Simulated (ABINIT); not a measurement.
# In2S3 (R-3c): G0W0 with ABINIT, start to end, part 2 of 3

Aim: the G0W0 gap of In2S3 (R-3c) on PBEsol, step by step.

ABINIT 10.8.3; PBEsol and many-body steps on it, plane waves. Known limits of the many-body steps: not at the basis limit; exchange with frozen shells missing; mesh may overstate the screening; no spin-orbit coupling; coarse k mesh.

So far. Step 2 (Ground state): The gap is indirect, with the least direct gap 0.22 eV higher.

## Step 3: Bands along the symmetry lines

Level of this step: DFT, PBEsol, plane waves, norm-conserving pseudopotentials (ABINIT).

Levels along a band path, at the cheap level, show where the edges lie and whether the meshes to come will hold them.

run.abi reads:

```
acell 3*1.0 Angstrom
rprim 
  3.280500000020 1.893997558088 5.856666666700
  -3.280500000020 1.893997558088 5.856666666700
  0.000000000000 -3.787995116177 5.856666666700
ntypat 2
znucl 49 16
natom 10
typat 1 1 1 1 2 2 2 2 2 2
xred 
  0.355000000000 0.355000000000 0.355000000000
  0.145000000000 0.145000000000 0.145000000000
  0.645000000000 0.645000000000 0.645000000000
  0.855000000000 0.855000000000 0.855000000000
  0.560000000000 0.940000000000 0.250000000000
  0.250000000000 0.560000000000 0.940000000000
  0.940000000000 0.250000000000 0.560000000000
  0.440000000000 0.060000000000 0.750000000000
  0.750000000000 0.440000000000 0.060000000000
  0.060000000000 0.750000000000 0.440000000000
pp_dirpath "pseudos"
pseudos "In.upf, S.upf"
ecut 31
iscf -2
irdden 1
kptopt 0
nkpt 31
kpt 
  0.00000000 0.00000000 0.00000000
  0.12500000 0.12500000 0.12500000
  0.25000000 0.25000000 0.25000000
  0.37500000 0.37500000 0.37500000
  0.50000000 0.50000000 0.50000000
  0.56590297 0.43409703 0.50000000
  0.63180593 0.36819407 0.50000000
  0.69770889 0.30229111 0.50000000
  0.76361186 0.23638814 0.50000000
  0.50000000 -0.23638814 0.23638814
  0.50000000 -0.17729111 0.17729111
  0.50000000 -0.11819407 0.11819407
  0.50000000 -0.05909703 0.05909703
  0.50000000 0.00000000 0.00000000
  0.37500000 0.00000000 0.00000000
  0.25000000 0.00000000 0.00000000
  0.12500000 0.00000000 0.00000000
  0.00000000 0.00000000 0.00000000
  0.09204852 -0.09204852 0.00000000
  0.18409703 -0.18409703 0.00000000
  0.27614555 -0.27614555 0.00000000
  0.36819407 -0.36819407 0.00000000
  0.63180593 0.00000000 0.36819407
  0.59885445 0.00000000 0.40114555
  0.56590297 0.00000000 0.43409703
  0.53295148 0.00000000 0.46704852
  0.50000000 0.00000000 0.50000000
  0.37500000 0.00000000 0.37500000
  0.25000000 0.00000000 0.25000000
  0.12500000 0.00000000 0.12500000
  0.00000000 0.00000000 0.00000000
istwfk *1
nband 51
nbdbuf 2
tolwfr 1e-08
nstep 40
prtwf 0
prtvol 0
indata_prefix "in"
outdata_prefix "out"
tmpdata_prefix "tmp"
```

Launch:

```
OMP_NUM_THREADS=1 mpirun -n 4 abinit run.abi > log
```

Numbers of over 12 decimals in the logs are rounded to 6 here.

The program printed:

```text
.Version 10.8.3 of ABINIT. v10.8.2 released Aug 2026.

 Symmetries : space group R-3 c (#167); Bravais hR (rhombohedral)
[... echo of the input left out ...]
== DATASET  1 ==================================================================
-   mpi_nproc: 4, omp_nthreads: 1 (-1 if OMP is not activated)

--- !DatasetInfo
iteration_state: {dtset: 1, }
dimensions: {natom: 10, nkpt: 31, mband: 51, nsppol: 1, nspinor: 1, nspden: 1, mpw: 12219, }
cutoff_energies: {ecut:  31.0, pawecutdg:  -1.0, }
electrons: {nelect:   8.80000000E+01, charge:   0.00000000E+00, occopt:   1.00000000E+00, tsmear:   1.00000000E-02, }

 Real(R)+Recip(G) space primitive vectors, cartesian coordinates (Bohr,Bohr^-1):
 R(1)=  6.1992466  3.5791367 11.0674960  G(1)=  0.0806550  0.0465662  0.0301182
 R(2)= -6.1992466  3.5791367 11.0674960  G(2)= -0.0806550  0.0465662  0.0301182
 R(3)=  0.0000000 -7.1582733 11.0674960  G(3)=  0.0000000 -0.0931323  0.0301182
 Unit cell volume ucvol=  1.4733903E+03 bohr^3
 Angles (23,13,12)=  5.61112126E+01  5.61112126E+01  5.61112126E+01 degrees

 getcut: wavevector=  0.0000  0.0000  0.0000  ngfft=  72  72  72
         ecut(hartree)=     31.000   => boxcut(ratio)=   2.17947

--- Pseudopotential description ------------------------------------------------
- In Generated using ONCVPSP code by D. R. Hamann
- 49.00000  13.00000  180301                  znucl, zion, pspdat
12 -116133 2 -1 1940                          pspcod,pspxc,lmax,lloc,mmax
     nproj     2     2     2
  pspatm : epsatm=   25.17984546
         --- l  ekb(1:nproj) -->
             0   12.999887    1.931740
             1    5.981707    1.012544
             2   -4.048011   -1.239028
 pspatm: atomic psp has been read  and splines computed

- S Generated using ONCVPSP code by D. R. Hamann
- 16.00000   6.00000  180301                  znucl, zion, pspdat
12 -116133 2 -1 1146                          pspcod,pspxc,lmax,lloc,mmax
     nproj     2     2     2
  pspatm : epsatm=    8.71840686
         --- l  ekb(1:nproj) -->
[...]
pspatm: atomic psp has been read  and splines computed

--------------------------------------------------------------------------------

================================================================================
 prteigrs : about to open file out_EIG
 Non-SCF case, kpt    1 (  0.00000  0.00000  0.00000), residuals and eigenvalues=
  1.87E-09  5.14E-09  3.21E-09  7.34E-09  3.14E-09  9.08E-09  8.22E-09  7.09E-09
  4.93E-09  6.14E-09  4.38E-09  7.41E-09  3.61E-09  5.97E-09  4.07E-09  5.22E-09
  7.65E-09  3.21E-09  3.11E-09  3.89E-09  3.65E-09  8.81E-09  6.04E-09  8.57E-09
[...]
-3.6293E-01 -3.6293E-01 -3.5459E-01 -3.5459E-01 -3.4820E-01 -3.4820E-01
 -3.4686E-01 -3.4686E-01 -3.4625E-01 -3.4530E-01 -3.4260E-01 -3.4260E-01
 -3.4225E-01 -3.4225E-01 -3.4209E-01 -3.4203E-01 -3.4203E-01 -3.4090E-01
[...]
1.1780E-01  1.4031E-01  1.4031E-01  1.4631E-01  1.4631E-01  1.4698E-01
  1.5058E-01  1.5058E-01  1.7578E-01  2.4099E-01  2.7361E-01  3.3738E-01
[...]
--- !ResultsGS
iteration_state: {dtset: 1, }
comment   : Summary of ground state results
lattice_vectors:
- [  6.1992466,   3.5791367,  11.0674960, ]
- [ -6.1992466,   3.5791367,  11.0674960, ]
- [  0.0000000,  -7.1582733,  11.0674960, ]
lattice_lengths: [  13.18068,   13.18068,   13.18068, ]
lattice_angles: [ 56.111,  56.111,  56.111, ] # degrees, (23, 13, 12)
lattice_volume:   1.4733903E+03
convergence: {deltae:  0.000E+00, res2:  0.000E+00, residm:  9.974E-09, diffor:  0.000E+00, }
etotal    :  -3.31491776E+02
entropy   :   0.00000000E+00
fermie    :   1.58505014E-01
cartesian_stress_tensor: null
pressure_GPa: null
xred      :
- [  3.5500E-01,   3.5500E-01,   3.5500E-01, In]
- [  1.4500E-01,   1.4500E-01,   1.4500E-01, In]
- [  6.4500E-01,   6.4500E-01,   6.4500E-01, In]
- [  8.5500E-01,   8.5500E-01,   8.5500E-01, In]
- [  5.6000E-01,   9.4000E-01,   2.5000E-01,  S]
- [  2.5000E-01,   5.6000E-01,   9.4000E-01,  S]
- [  9.4000E-01,   2.5000E-01,   5.6000E-01,  S]
- [  4.4000E-01,   6.0000E-02,   7.5000E-01,  S]
- [  7.5000E-01,   4.4000E-01,   6.0000E-02,  S]
- [  6.0000E-02,   7.5000E-01,   4.4000E-01,  S]
cartesian_forces: null
force_length_stats: {min: null, max: null, mean: null, }

 Integrated electronic density in atomic spheres:
 ------------------------------------------------
 Atom  Sphere_radius  Integrated_density
[...]
================================================================================

 ----iterations are completed or convergence reached----

 Mean square residual over all n,k,spin=   58.605E-10; max=  99.738E-10
 reduced coordinates (array xred) for   10 atoms
[...]
cartesian coordinates (angstrom) at end:
    1      0.000000    -3.6e-13     6.237350
    2     -0.000000    -1.5e-13     2.547650
    3      0.000000    -6.5e-13    11.332650
[...]
9      1.016955     2.026577     7.320833
   10     -2.263545    -0.132580     7.320833
 length scales=  1.889726125908  1.889726125908  1.889726125908 bohr
              =  1.000000000000  1.000000000000  1.000000000000 angstroms
 prteigrs : about to open file out_EIG
 Eigenvalues (hartree) for nkpt=  31  k points:
 kpt#   1, nband= 51, wtk=  1.00000, kpt=  0.0000  0.0000  0.0000 (reduced coord)
[...]
kpt#   2, nband= 51, wtk=  1.00000, kpt=  0.1250  0.1250  0.1250 (reduced coord)
[...]
kpt#   3, nband= 51, wtk=  1.00000, kpt=  0.2500  0.2500  0.2500 (reduced coord)
[...]
kpt#  30, nband= 51, wtk=  1.00000, kpt=  0.1250  0.0000  0.1250 (reduced coord)
[...]
0.33889    0.33890    0.35023
 kpt#  31, nband= 51, wtk=  1.00000, kpt=  0.0000  0.0000  0.0000 (reduced coord)
[...]
0.04655    0.04655    0.05158    0.11780    0.11780    0.14031    0.14031    0.14631
   0.14631    0.14698    0.15058    0.15058    0.17578    0.24099    0.27361    0.33738
   0.33738    0.35077    0.35311

== END DATASET(S) ==============================================================
================================================================================

 -outvars: echo values of variables after computation  --------
            nband          51
             nkpt          31
          spgroup         167
 [... the other variables as echoed above ...]

 Calculation completed.
```

It took 3.9 min on 4 MPI ranks of Arm Neoverse V1, shared host; peak memory 0.7 GiB.

This step gave:

```
gap                        : 0.4503 eV
k of the valence top       : 0.1841, -0.1841, 0
k of the conduction bottom : 0, 0, 0
least direct gap           : 0.6857 eV
```

The gap is 0.450 eV, −0.020 eV from the run before at this level.

The electronic bands at the labelled points (eV, zero at the top of the highest filled band):

```csv
point,band 41,band 42,band 43,band 44,band 45,band 46,band 47,band 48
Γ,-0.35,-0.33,-0.24,-0.24,0.45,2.22,3.11,4.85
halfway,-0.40,-0.40,-0.23,-0.23,1.60,2.28,2.94,4.48
T,-0.33,-0.33,-0.33,-0.33,2.02,2.02,3.49,3.49
halfway,-0.83,-0.83,-0.46,-0.46,2.33,2.33,3.66,3.66
H2,-0.60,-0.60,-0.37,-0.37,2.41,2.41,3.07,3.07
jump to H0,-0.60,-0.60,-0.37,-0.37,2.41,2.41,3.07,3.07
halfway,-0.57,-0.57,-0.26,-0.26,2.23,2.23,2.96,2.96
L,-0.97,-0.97,-0.16,-0.16,2.24,2.24,3.13,3.13
halfway,-0.57,-0.56,-0.20,-0.02,1.96,2.20,3.28,4.17
Γ,-0.35,-0.33,-0.24,-0.24,0.45,2.22,3.11,4.85
halfway,-0.62,-0.22,-0.19,0.00,2.13,2.26,3.35,3.65
S0,-0.62,-0.52,-0.48,-0.20,2.27,2.50,2.73,3.10
jump to S2,-0.62,-0.52,-0.48,-0.20,2.27,2.50,2.73,3.10
halfway,-0.83,-0.62,-0.28,-0.19,2.55,2.67,3.02,3.03
F,-0.93,-0.65,-0.21,-0.18,2.57,2.86,2.88,3.41
halfway,-0.61,-0.55,-0.32,-0.20,2.00,2.49,3.40,4.09
Γ,-0.35,-0.33,-0.24,-0.24,0.45,2.22,3.11,4.85
```

## Step 4: Empty states on the mesh, 2×2×2 mesh, 185 bands

The sums over transitions need many empty states on a uniform mesh; this step solves for them.

run.abi reads:

```
acell 3*1.0 Angstrom
rprim 
  3.280500000020 1.893997558088 5.856666666700
  -3.280500000020 1.893997558088 5.856666666700
  0.000000000000 -3.787995116177 5.856666666700
ntypat 2
znucl 49 16
natom 10
typat 1 1 1 1 2 2 2 2 2 2
xred 
  0.355000000000 0.355000000000 0.355000000000
  0.145000000000 0.145000000000 0.145000000000
  0.645000000000 0.645000000000 0.645000000000
  0.855000000000 0.855000000000 0.855000000000
  0.560000000000 0.940000000000 0.250000000000
  0.250000000000 0.560000000000 0.940000000000
  0.940000000000 0.250000000000 0.560000000000
  0.440000000000 0.060000000000 0.750000000000
  0.750000000000 0.440000000000 0.060000000000
  0.060000000000 0.750000000000 0.440000000000
pp_dirpath "pseudos"
pseudos "In.upf, S.upf"
ecut 31
ngkpt 2 2 2
nshiftk 1
shiftk 0 0 0
kptopt 1
chksymbreak 0
iscf -2
irdden 1
istwfk *1
nband 185
nbdbuf 16
tolwfr 1e-09
nstep 60
prtvol 0
indata_prefix "in"
outdata_prefix "out"
tmpdata_prefix "tmp"
```

The program printed:

```text
.Version 10.8.3 of ABINIT. v10.8.2 released Aug 2026.

 Symmetries : space group R-3 c (#167); Bravais hR (rhombohedral)
[... echo of the input left out ...]
== DATASET  1 ==================================================================
-   mpi_nproc: 4, omp_nthreads: 1 (-1 if OMP is not activated)

--- !DatasetInfo
iteration_state: {dtset: 1, }
dimensions: {natom: 10, nkpt: 4, mband: 185, nsppol: 1, nspinor: 1, nspden: 1, mpw: 12219, }
cutoff_energies: {ecut:  31.0, pawecutdg:  -1.0, }
electrons: {nelect:   8.80000000E+01, charge:   0.00000000E+00, occopt:   1.00000000E+00, tsmear:   1.00000000E-02, }

 Real(R)+Recip(G) space primitive vectors, cartesian coordinates (Bohr,Bohr^-1):
 R(1)=  6.1992466  3.5791367 11.0674960  G(1)=  0.0806550  0.0465662  0.0301182
 R(2)= -6.1992466  3.5791367 11.0674960  G(2)= -0.0806550  0.0465662  0.0301182
 R(3)=  0.0000000 -7.1582733 11.0674960  G(3)=  0.0000000 -0.0931323  0.0301182
 Unit cell volume ucvol=  1.4733903E+03 bohr^3
 Angles (23,13,12)=  5.61112126E+01  5.61112126E+01  5.61112126E+01 degrees

 getcut: wavevector=  0.0000  0.0000  0.0000  ngfft=  72  72  72
         ecut(hartree)=     31.000   => boxcut(ratio)=   2.17947

--- Pseudopotential description ------------------------------------------------
- In Generated using ONCVPSP code by D. R. Hamann
- 49.00000  13.00000  180301                  znucl, zion, pspdat
12 -116133 2 -1 1940                          pspcod,pspxc,lmax,lloc,mmax
     nproj     2     2     2
  pspatm : epsatm=   25.17984546
         --- l  ekb(1:nproj) -->
             0   12.999887    1.931740
             1    5.981707    1.012544
             2   -4.048011   -1.239028
 pspatm: atomic psp has been read  and splines computed

- S Generated using ONCVPSP code by D. R. Hamann
- 16.00000   6.00000  180301                  znucl, zion, pspdat
12 -116133 2 -1 1146                          pspcod,pspxc,lmax,lloc,mmax
     nproj     2     2     2
  pspatm : epsatm=    8.71840686
         --- l  ekb(1:nproj) -->
[...]
pspatm: atomic psp has been read  and splines computed

--------------------------------------------------------------------------------

================================================================================
 prteigrs : about to open file out_EIG
 Non-SCF case, kpt    1 (  0.00000  0.00000  0.00000), residuals and eigenvalues=
  2.94E-10  6.85E-10  3.07E-10  8.14E-10  1.20E-10  2.16E-10  3.67E-10  1.96E-10
  1.14E-10  4.92E-10  3.78E-10  8.45E-10  1.22E-10  3.32E-10  1.50E-10  1.38E-10
  7.52E-10  1.77E-10  3.72E-10  1.22E-10  3.27E-10  4.81E-10  3.82E-10  9.76E-10
[...]
7.16E-04
 -3.6293E-01 -3.6293E-01 -3.5459E-01 -3.5459E-01 -3.4820E-01 -3.4820E-01
 -3.4686E-01 -3.4686E-01 -3.4625E-01 -3.4530E-01 -3.4260E-01 -3.4260E-01
 -3.4225E-01 -3.4225E-01 -3.4209E-01 -3.4203E-01 -3.4203E-01 -3.4090E-01
[...]
1.3768E+00  1.3947E+00  1.3947E+00  1.3958E+00  1.3958E+00  1.4239E+00
  1.4239E+00  1.4357E+00  1.4487E+00  1.4487E+00  1.4488E+00  1.4554E+00
  1.4638E+00  1.4640E+00  1.4838E+00  1.4848E+00  1.4873E+00
 prteigrs : prtvol=0 or 1, do not print more k-points.

--- !ResultsGS
iteration_state: {dtset: 1, }
comment   : Summary of ground state results
lattice_vectors:
- [  6.1992466,   3.5791367,  11.0674960, ]
- [ -6.1992466,   3.5791367,  11.0674960, ]
- [  0.0000000,  -7.1582733,  11.0674960, ]
lattice_lengths: [  13.18068,   13.18068,   13.18068, ]
lattice_angles: [ 56.111,  56.111,  56.111, ] # degrees, (23, 13, 12)
lattice_volume:   1.4733903E+03
convergence: {deltae:  0.000E+00, res2:  0.000E+00, residm:  9.982E-10, diffor:  0.000E+00, }
etotal    :  -3.31491776E+02
entropy   :   0.00000000E+00
fermie    :   1.58505014E-01
cartesian_stress_tensor: null
pressure_GPa: null
xred      :
- [  3.5500E-01,   3.5500E-01,   3.5500E-01, In]
- [  1.4500E-01,   1.4500E-01,   1.4500E-01, In]
- [  6.4500E-01,   6.4500E-01,   6.4500E-01, In]
- [  8.5500E-01,   8.5500E-01,   8.5500E-01, In]
- [  5.6000E-01,   9.4000E-01,   2.5000E-01,  S]
- [  2.5000E-01,   5.6000E-01,   9.4000E-01,  S]
- [  9.4000E-01,   2.5000E-01,   5.6000E-01,  S]
- [  4.4000E-01,   6.0000E-02,   7.5000E-01,  S]
- [  7.5000E-01,   4.4000E-01,   6.0000E-02,  S]
- [  6.0000E-02,   7.5000E-01,   4.4000E-01,  S]
cartesian_forces: null
force_length_stats: {min: null, max: null, mean: null, }

 Integrated electronic density in atomic spheres:
 ------------------------------------------------
 Atom  Sphere_radius  Integrated_density
[...]
================================================================================

 ----iterations are completed or convergence reached----

 Mean square residual over all n,k,spin=   51.128E-11; max=  99.823E-11
 reduced coordinates (array xred) for   10 atoms
[...]
0.750000000000      0.440000000000      0.060000000000
       0.060000000000      0.750000000000      0.440000000000

 cartesian coordinates (angstrom) at end:
    1      0.000000    -3.6e-13     6.237350
    2     -0.000000    -1.5e-13     2.547650
    3      0.000000    -6.5e-13    11.332650
[...]
9      1.016955     2.026577     7.320833
   10     -2.263545    -0.132580     7.320833
 length scales=  1.889726125908  1.889726125908  1.889726125908 bohr
              =  1.000000000000  1.000000000000  1.000000000000 angstroms
 prteigrs : about to open file out_EIG
 Eigenvalues (hartree) for nkpt=   4  k points:
 kpt#   1, nband=185, wtk=  0.12500, kpt=  0.0000  0.0000  0.0000 (reduced coord)
[...]
1.37679    1.39469    1.39469    1.39578    1.39578    1.42392    1.42392    1.43573
   1.44872    1.44873    1.44878    1.45536    1.46382    1.46400    1.48385    1.48477
   1.48730
 prteigrs : prtvol=0 or 1, do not print more k-points.

== END DATASET(S) ==============================================================
================================================================================

 -outvars: echo values of variables after computation  --------
            nband         185
             nkpt           4
          spgroup         167
 [... the other variables as echoed above ...]

 Calculation completed.
```

The job ended after 2.8 min (4 MPI ranks; peak memory 0.58 GiB; 11 min of CPU time).

This step gave:

```
gap                                                           : 0.6106 eV
k of the valence top                                          : 0.5, 0, 0
k of the conduction bottom                                    : 0, 0, 0
least direct gap                                              : 0.6857 eV
k points computed                                             : 4
lowest point of the top converged band, above the valence top : 32.74 eV
```

On this mesh the gap is 0.611 eV. The earlier step found 0.470 eV, so this mesh misses an edge.

## Step 5: Screening, 2×2×2 mesh, 169 bands, screening to 87.1 eV

The RPA dielectric matrix is built and inverted for each q.

This step: RPA screening on PBEsol, plane waves, norm-conserving pseudopotentials.

Changes to run.abi since step 4:

```diff
@@ -28,10 +28,11 @@
 chksymbreak 0
-iscf -2
-irdden 1
 istwfk *1
-nband 185
-nbdbuf 16
-tolwfr 1e-09
-nstep 60
-prtvol 0
+occopt 1
+irdwfk 1
+optdriver 3
+nband 169
+ecuteps 3.2
+inclvkb 2
+awtr 1
+symchi 1
 indata_prefix "in"
```

The program printed:

```text
.Version 10.8.3 of ABINIT. v10.8.2 released Aug 2026.

 Symmetries : space group R-3 c (#167); Bravais hR (rhombohedral)
[... echo of the input left out ...]
== DATASET  1 ==================================================================
-   mpi_nproc: 4, omp_nthreads: 1 (-1 if OMP is not activated)

--- !DatasetInfo
iteration_state: {dtset: 1, }
dimensions: {natom: 10, nkpt: 4, mband: 169, nsppol: 1, nspinor: 1, nspden: 1, mpw: 12219, }
cutoff_energies: {ecut:  31.0, pawecutdg:  -1.0, }
electrons: {nelect:   8.80000000E+01, charge:   0.00000000E+00, occopt:   1.00000000E+00, tsmear:   1.00000000E-02, }

 SCREENING: Calculation of the susceptibility and dielectric matrices

 Based on a program developped by R.W. Godby, V. Olevano, G. Onida, and L. Reining.
 Incorporated in ABINIT by V. Olevano, G.-M. Rignanese, and M. Torrent.
.Using double precision arithmetic ; gwpc =  8

[... cell and pseudopotentials left out ...]
--------------------------------------------------------------------------------

 ==== K-mesh for the wavefunctions ====
 Number of points in the irreducible wedge :     4
[... list of points left out ...]
 Together with 12 symmetry operations and time-reversal symmetry
 yields     8 points in the full Brillouin Zone.

 ==== Q-mesh for the screening function ====
 Number of points in the irreducible wedge :     4
[... list of points left out ...]
 Together with 12 symmetry operations and time-reversal symmetry
 yields     8 points in the full Brillouin Zone.

 setmesh: FFT mesh size selected  =    48x   48x   48
          total number of points  =       110592

 vcoul_init : cutoff-mode = AUXILIARY_FUNCTION
 q-points for optical limit:   1
     1)      0.000010    0.000020    0.000030

- screening: taking advantage of time-reversal symmetry
- Maximum band index for partially occupied states nbvw = 44
- Remaining bands to be divided among processors   nbcw = 125
- Number of bands treated by each node ~31

 Number of electrons calculated from density =   88.0000; Expected =   88.0000
 average of density, n =  0.059726
 r_s =    1.5870
 omega_plasma =   23.5743 [eV]

 calculating chi0 at frequencies [eV] :
  1    0.000000E+00    0.000000E+00
  2    0.000000E+00    2.357426E+01

--------------------------------------------------------------------------------
  q-point number  1        q = ( 0.000000, 0.000000, 0.000000) [r.l.u.]
--------------------------------------------------------------------------------
[... chi0 elements left out ...]
 For q-point:  0.000010 0.000020 0.000030
  dielectric constant =  41.5932
  dielectric constant without local fields =  43.7844

  Average fulfillment of the sum rule on Im[epsilon] for q-point    1 :     50.96  [%]
[... wings left out ...]
  q-point number  2        q = ( 0.500000, 0.000000, 0.000000) [r.l.u.]
--------------------------------------------------------------------------------
[... chi0 elements left out ...]
  Average fulfillment of the sum rule on Im[epsilon] for q-point    2 :     56.76  [%]

 [... 2 further q-points ...]
```

Run time: 2.6 min. Hardware: 4 MPI ranks; peak memory 3.1 GiB.

This step gave:

```
ε∞ with local fields, on this mesh, along the program's q direction : 41.59
the same without local fields                                       : 43.78
plasma frequency                                                    : 23.57 eV
plane waves in the screening matrix                                 : 405
```

Local fields lower ε∞ by 5 %. On a Γ-centred mesh this coarse the value itself is usually too large, while a short band sum pulls it down.

(Continued in part 3 of 3.)

[Paths, hosts, dates, memory and timing lines, banners, echoed tables and standing remarks are left out of the program output.]

[Logs are printed without paths, hosts, clocks, repeated set-up lines and the standing remarks that a program may print on its own settings, such as how far it seeks lower states.]

[Runs of the session that timed out or met a known fault of the program may be left out.]

[Hosts, paths, dates, database ids (printed as entryN), source tags and the programs' standing remarks are cut or masked in the printed files.]

[G0W0 gaps are taken among the corrected bands and points alone; a level outside them can change the order at an edge.]

[Where the unnamed code stands beside ABINIT at settings called matched, ABINIT's density can come from a denser mesh and the files from another edition; pairs whose starting gaps differed by over 0.03 eV were left out, so agreement reads better than it is.]
